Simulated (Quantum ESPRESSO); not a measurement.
# CaF2 (Fm-3m): a volume series of phonon spectra, part 4 of 8

Which modes of CaF2 drive its thermal expansion?

Experimental results on record:
- heat capacity C_P per formula unit 68.7 J/mol/K near room temperature (given in “High-Throughput Prediction of Finite-Temperature Properties using the Quasi-Harmonic Approximation”, 2016, arXiv:1603.06924)

Quantum ESPRESSO 7.5; DFT LDA, scalar-relativistic, plane waves, GBRV ultrasoft pseudopotentials.

So far. Step 3 (Finding the static equilibrium): After the last step pw.x solved the final cell once more on a basis chosen for it, which moves the energy without moving the atoms. Step 4 (Self-consistent run): On a basis chosen for the relaxed cell the pressure is -0.009 GPa, small enough for phonons.

**5. Born charges and dielectric tensor**

In a polar crystal the Born charges and ε∞ give the long-range dipole term that a finite supercell misses. They are those of this k-mesh and were not tested on a denser one; where the gap is small they converge slowly, and the LO modes with them.

Input file ph.in:

```
phonons
&inputph
   prefix = 'x'
   outdir = './tmp'
   fildyn = 'x.dyn'
   tr2_ph = 1.0d-18
   epsil = .true.
/
0.000000000 0.000000000 0.000000000
```

Input file scf.in:

```
&control
   calculation = 'scf'
   prefix = 'x'
   outdir = './tmp'
   pseudo_dir = './pseudo'
   tprnfor = .true.
   tstress = .true.
/
&system
   ibrav = 0
   nat = 3
   ntyp = 2
   ecutwfc = 45.0
   ecutrho = 270.0
   occupations = 'fixed'
   nbnd = 14
/
&electrons
   conv_thr = 1.0d-12
   mixing_beta = 0.7
   electron_maxstep = 100
/
ATOMIC_SPECIES
 Ca     40.0780  Ca.upf
 F      18.9984  F.upf
CELL_PARAMETERS angstrom
     0.000000000    2.663033628    2.663033628
     2.663033628    0.000000000    2.663033628
     2.663033628    2.663033628    0.000000000
ATOMIC_POSITIONS crystal
 Ca     0.000000000   0.000000000   0.000000000
 F      0.250000000   0.250000000   0.250000000
 F      0.750000000   0.750000000   0.750000000
K_POINTS automatic
 4 4 4 0 0 0
```

The run is started by

```sh
OMP_NUM_THREADS=1 mpirun -n 8 ph.x -nk 8 -in ph.in > ph.out
```

Log:

```text
[banner, memory and clock lines left out]
Program PHONON v.7.5

     ./tmp/x.save/

     IMPORTANT: XC functional enforced from input :
     Exchange-correlation= PZ
                           (   1   1   0   0   0   0   0)
     Any further DFT definition will be discarded
     Please, verify this is what you really want

     G-vector sticks info

     Check: negative core charge=   -0.000002
     Reading collected, re-writing distributed wavefunctions in ./tmp/

     Number and degeneracy of irreps per q-point
       N         xq(1)         xq(2)         xq(3)   N irreps
       1   0.000000000   0.000000000   0.000000000       3
        3   3   3

     Calculation of q =    0.0000000   0.0000000   0.0000000

     phonons

     bravais-lattice index     =            0
     lattice parameter (alat)  =       7.1169  a.u.
     unit-cell volume          =     254.8922 (a.u.)^3
     number of atoms/cell      =            3
     number of atomic types    =            2
     kinetic-energy cut-off    =      45.0000  Ry
     charge density cut-off    =     270.0000  Ry
     convergence threshold     =      1.0E-18
     beta                      =       0.7000
     number of iterations used =            4
     Exchange-correlation= PZ
                           (   1   1   0   0   0   0   0)

     celldm(1)=    7.11689  celldm(2)=    0.00000  celldm(3)=    0.00000
     celldm(4)=    0.00000  celldm(5)=    0.00000  celldm(6)=    0.00000

     crystal axes: (cart. coord. in units of alat)
               a(1) = (  0.0000  0.7071  0.7071 )
               a(2) = (  0.7071  0.0000  0.7071 )
               a(3) = (  0.7071  0.7071  0.0000 )

     reciprocal axes: (cart. coord. in units 2 pi/alat)
               b(1) = ( -0.7071  0.7071  0.7071 )
               b(2) = (  0.7071 -0.7071  0.7071 )
               b(3) = (  0.7071  0.7071 -0.7071 )

     Atoms inside the unit cell:

     Cartesian axes

     site n.  atom      mass           positions (alat units)
        1  Ca     40.0780   tau(    1) = (    0.00000    0.00000    0.00000  )
        2  F      18.9984   tau(    2) = (    0.35355    0.35355    0.35355  )
        3  F      18.9984   tau(    3) = (    1.06066    1.06066    1.06066  )

     Computing dynamical matrix for
                    q = (   0.0000000   0.0000000   0.0000000 )

     49 Sym.Ops. (with q -> -q+G )

     G cutoff =  346.4057  (  19195 G-vectors)     FFT grid: ( 40, 40, 40)
     G cutoff =  230.9371  (  10417 G-vectors)  smooth grid: ( 32, 32, 32)
     number of k points=     8
                       cart. coord. in units 2pi/alat
        k(    1) = (   0.0000000   0.0000000   0.0000000), wk =   0.0312500
        k(    2) = (   0.1767767   0.1767767  -0.1767767), wk =   0.2500000
        k(    3) = (  -0.3535534  -0.3535534   0.3535534), wk =   0.1250000
        k(    4) = (   0.3535534   0.0000000   0.0000000), wk =   0.1875000
        k(    5) = (  -0.1767767  -0.5303301   0.5303301), wk =   0.7500000
        k(    6) = (   0.0000000  -0.3535534   0.3535534), wk =   0.3750000
        k(    7) = (  -0.7071068   0.0000000   0.0000000), wk =   0.0937500
        k(    8) = (  -0.7071068   0.3535534   0.0000000), wk =   0.1875000

     PseudoPot. # 1 for Ca read from file:
     ./pseudo/Ca.upf
     Pseudo is Ultrasoft + core correction, Zval = 10.0
     Using radial grid of  845 points,  6 beta functions with:
                l(1) =   0
                l(2) =   0
                l(3) =   1
                l(4) =   1
                l(5) =   2
                l(6) =   2
     Q(r) pseudized with  8 coefficients,  rinner =    1.500   1.500   1.500
                                                       1.500   1.500

     PseudoPot. # 2 for F  read from file:
     ./pseudo/F.upf
     Pseudo is Ultrasoft, Zval =  7.0
     Using radial grid of  799 points,  4 beta functions with:
                l(1) =   0
                l(2) =   0
                l(3) =   1
                l(4) =   1
     Q(r) pseudized with  8 coefficients,  rinner =    0.950   0.950   0.950

     Mode symmetry, O_h (m-3m)  point group:

     Electric field:
     Dielectric constant
     Born effective charges as d Force / d E

     Atomic displacements:
     There are    3 irreducible representations

     Representation     1      3 modes -  To be done

     Representation     2      3 modes -  To be done

     Representation     3      3 modes -  To be done

     Alpha used in Ewald sum =   2.6000

     Electric Fields Calculation

      thresh= 1.000E-02 alpha_mix =  0.700 |ddv_scf|^2 =  2.577E-08

      thresh= 1.605E-05 alpha_mix =  0.700 |ddv_scf|^2 =  2.849E-09

      thresh= 5.338E-06 alpha_mix =  0.700 |ddv_scf|^2 =  4.734E-11

      thresh= 6.881E-07 alpha_mix =  0.700 |ddv_scf|^2 =  8.585E-13

      thresh= 9.266E-08 alpha_mix =  0.700 |ddv_scf|^2 =  8.670E-15

      thresh= 9.311E-09 alpha_mix =  0.700 |ddv_scf|^2 =  1.419E-17

      thresh= 3.767E-10 alpha_mix =  0.700 |ddv_scf|^2 =  5.752E-19

     End of electric fields calculation

          Dielectric constant in cartesian axis

          (       2.357986523      -0.000000000      -0.000000000 )
          (      -0.000000000       2.357986523      -0.000000000 )
          (      -0.000000000      -0.000000000       2.357986523 )

          Effective charges (d Force / dE) in cartesian axis without acoustic sum rule applied (asr)

           atom    1  Ca    Mean Z*:        2.37921
      Ex  (        2.37921       -0.00000       -0.00000 )
      Ey  (       -0.00000        2.37921       -0.00000 )
      Ez  (        0.00000       -0.00000        2.37921 )
           atom    2  F     Mean Z*:       -1.18522
      Ex  (       -1.18522       -0.00000       -0.00000 )
      Ey  (       -0.00000       -1.18522        0.00000 )
      Ez  (        0.00000        0.00000       -1.18522 )
           atom    3  F     Mean Z*:       -1.18522
      Ex  (       -1.18522        0.00000        0.00000 )
      Ey  (        0.00000       -1.18522       -0.00000 )
      Ez  (       -0.00000       -0.00000       -1.18522 )

          Effective charges Sum: Mean:        0.00877
              0.00877       -0.00000       -0.00000
             -0.00000        0.00877       -0.00000
             -0.00000       -0.00000        0.00877

          Effective charges (d Force / dE) in cartesian axis with asr applied:
           atom    1  Ca    Mean Z*:        2.37629
      E*x (        2.37629       -0.00000       -0.00000 )
      E*y (       -0.00000        2.37629       -0.00000 )
      E*z (        0.00000       -0.00000        2.37629 )
           atom    2  F     Mean Z*:       -1.18815
      E*x (       -1.18815       -0.00000        0.00000 )
      E*y (        0.00000       -1.18815        0.00000 )
      E*z (        0.00000        0.00000       -1.18815 )
           atom    3  F     Mean Z*:       -1.18815
      E*x (       -1.18815        0.00000        0.00000 )
      E*y (        0.00000       -1.18815       -0.00000 )
      E*z (       -0.00000       -0.00000       -1.18815 )

     Representation #   1 modes #   1   2   3

     Self-consistent Calculation

      thresh= 1.000E-02 alpha_mix =  0.700 |ddv_scf|^2 =  1.218E-06

      thresh= 1.104E-04 alpha_mix =  0.700 |ddv_scf|^2 =  1.285E-09

      thresh= 3.585E-06 alpha_mix =  0.700 |ddv_scf|^2 =  1.479E-11

      thresh= 3.845E-07 alpha_mix =  0.700 |ddv_scf|^2 =  6.514E-14

      thresh= 2.552E-08 alpha_mix =  0.700 |ddv_scf|^2 =  1.172E-16

      thresh= 1.082E-09 alpha_mix =  0.700 |ddv_scf|^2 =  1.164E-18

      thresh= 1.079E-10 alpha_mix =  0.700 |ddv_scf|^2 =  2.290E-20

     End of self-consistent calculation

     Convergence has been achieved

     Representation #   2 modes #   4   5   6

     Self-consistent Calculation

      thresh= 1.000E-02 alpha_mix =  0.700 |ddv_scf|^2 =  6.882E-07

      thresh= 8.296E-05 alpha_mix =  0.700 |ddv_scf|^2 =  5.172E-09

[...]
thresh= 7.456E-10 alpha_mix =  0.700 |ddv_scf|^2 =  3.693E-19

     End of self-consistent calculation

     Convergence has been achieved

     Representation #   3 modes #   7   8   9

     Self-consistent Calculation

      thresh= 1.000E-02 alpha_mix =  0.700 |ddv_scf|^2 =  1.225E-06

      thresh= 1.107E-04 alpha_mix =  0.700 |ddv_scf|^2 =  1.251E-07

      thresh= 3.537E-05 alpha_mix =  0.700 |ddv_scf|^2 =  6.779E-10

      thresh= 2.604E-06 alpha_mix =  0.700 |ddv_scf|^2 =  1.043E-12

      thresh= 1.021E-07 alpha_mix =  0.700 |ddv_scf|^2 =  6.079E-15

      thresh= 7.797E-09 alpha_mix =  0.700 |ddv_scf|^2 =  3.189E-17

      thresh= 5.647E-10 alpha_mix =  0.700 |ddv_scf|^2 =  6.871E-19

     End of self-consistent calculation

     Convergence has been achieved

     Number of q in the star =    1
     List of q in the star:
          1   0.000000000   0.000000000   0.000000000

          Dielectric constant in cartesian axis

          (       2.357986523      -0.000000000      -0.000000000 )
          (      -0.000000000       2.357986523      -0.000000000 )
          (      -0.000000000      -0.000000000       2.357986523 )

          Effective charges (d Force / dE) in cartesian axis without acoustic sum rule applied (asr)

           atom    1  Ca    Mean Z*:        2.37921
      Ex  (        2.37921       -0.00000       -0.00000 )
      Ey  (       -0.00000        2.37921       -0.00000 )
      Ez  (        0.00000       -0.00000        2.37921 )
           atom    2  F     Mean Z*:       -1.18522
      Ex  (       -1.18522       -0.00000       -0.00000 )
      Ey  (       -0.00000       -1.18522        0.00000 )
      Ez  (        0.00000        0.00000       -1.18522 )
           atom    3  F     Mean Z*:       -1.18522
      Ex  (       -1.18522        0.00000        0.00000 )
      Ey  (        0.00000       -1.18522       -0.00000 )
      Ez  (       -0.00000       -0.00000       -1.18522 )

          Effective charges Sum: Mean:        0.00877
              0.00877       -0.00000       -0.00000
             -0.00000        0.00877       -0.00000
             -0.00000       -0.00000        0.00877

          Effective charges (d Force / dE) in cartesian axis with asr applied:
           atom    1  Ca    Mean Z*:        2.37629
      E*x (        2.37629       -0.00000       -0.00000 )
      E*y (       -0.00000        2.37629       -0.00000 )
      E*z (        0.00000       -0.00000        2.37629 )
           atom    2  F     Mean Z*:       -1.18815
      E*x (       -1.18815       -0.00000        0.00000 )
      E*y (        0.00000       -1.18815        0.00000 )
      E*z (        0.00000        0.00000       -1.18815 )
           atom    3  F     Mean Z*:       -1.18815
      E*x (       -1.18815        0.00000        0.00000 )
      E*y (        0.00000       -1.18815       -0.00000 )
      E*z (       -0.00000       -0.00000       -1.18815 )

     Diagonalizing the dynamical matrix

     q = (    0.000000000   0.000000000   0.000000000 )

 **************************************************************************
     freq (    1) =      -0.329929 [THz] =     -11.005261 [cm-1]
     freq (    2) =      -0.329929 [THz] =     -11.005261 [cm-1]
     freq (    3) =      -0.329929 [THz] =     -11.005261 [cm-1]
     freq (    4) =       8.348062 [THz] =     278.461390 [cm-1]
     freq (    5) =       8.348062 [THz] =     278.461390 [cm-1]
     freq (    6) =       8.348062 [THz] =     278.461390 [cm-1]
     freq (    7) =      10.157717 [THz] =     338.824967 [cm-1]
     freq (    8) =      10.157717 [THz] =     338.824967 [cm-1]
     freq (    9) =      10.157717 [THz] =     338.824967 [cm-1]
 **************************************************************************

     Mode symmetry, O_h (m-3m)  point group:

     freq (   1-   3) =        -11.0  [cm-1]   --> T_1u G_15  G_4- I
     freq (   4-   6) =        278.5  [cm-1]   --> T_1u G_15  G_4- I
     freq (   7-   9) =        338.8  [cm-1]   --> T_2g G_25' G_5+ R
```

Elapsed: 16 s, on 8 MPI ranks of Arm Neoverse V2, shared host.

ε∞:

```
2.36 0.00 0.00
0.00 2.36 0.00
0.00 0.00 2.36
```

Born charge (rows field, columns displacement), before the sum rule (e), principal values of the symmetric part by kind of site:

| atom | atoms with these values | low | middle | high | mean |
| --- | --- | --- | --- | --- | --- |
| Ca1 | 1 | 2.38 | 2.38 | 2.38 | 2.38 |
| F2 | 2 | -1.19 | -1.19 | -1.19 | -1.19 |

In full for Ca1:

```
2.38 0.00 0.00
0.00 2.38 0.00
0.00 0.00 2.38
```

The Born charges sum to zero within 0.0088 e; the rest is removed before use. Acoustic frequencies in this log differ from zero by the error of the sum rule, which ph.x does not impose.

[end of part 4 of 8]

[Logs are printed without paths, hosts, clocks, repeated set-up lines and the standing remarks that a program may print on its own settings, such as how far it seeks lower states.]

[Hosts, paths, dates, database ids (printed as entryN), source tags and the programs' standing remarks are cut or masked in the printed files.]

[A step with changed settings may run another functional than the one named; its input shows which.]

[Of the runs on displaced cells, only some may be shown.]
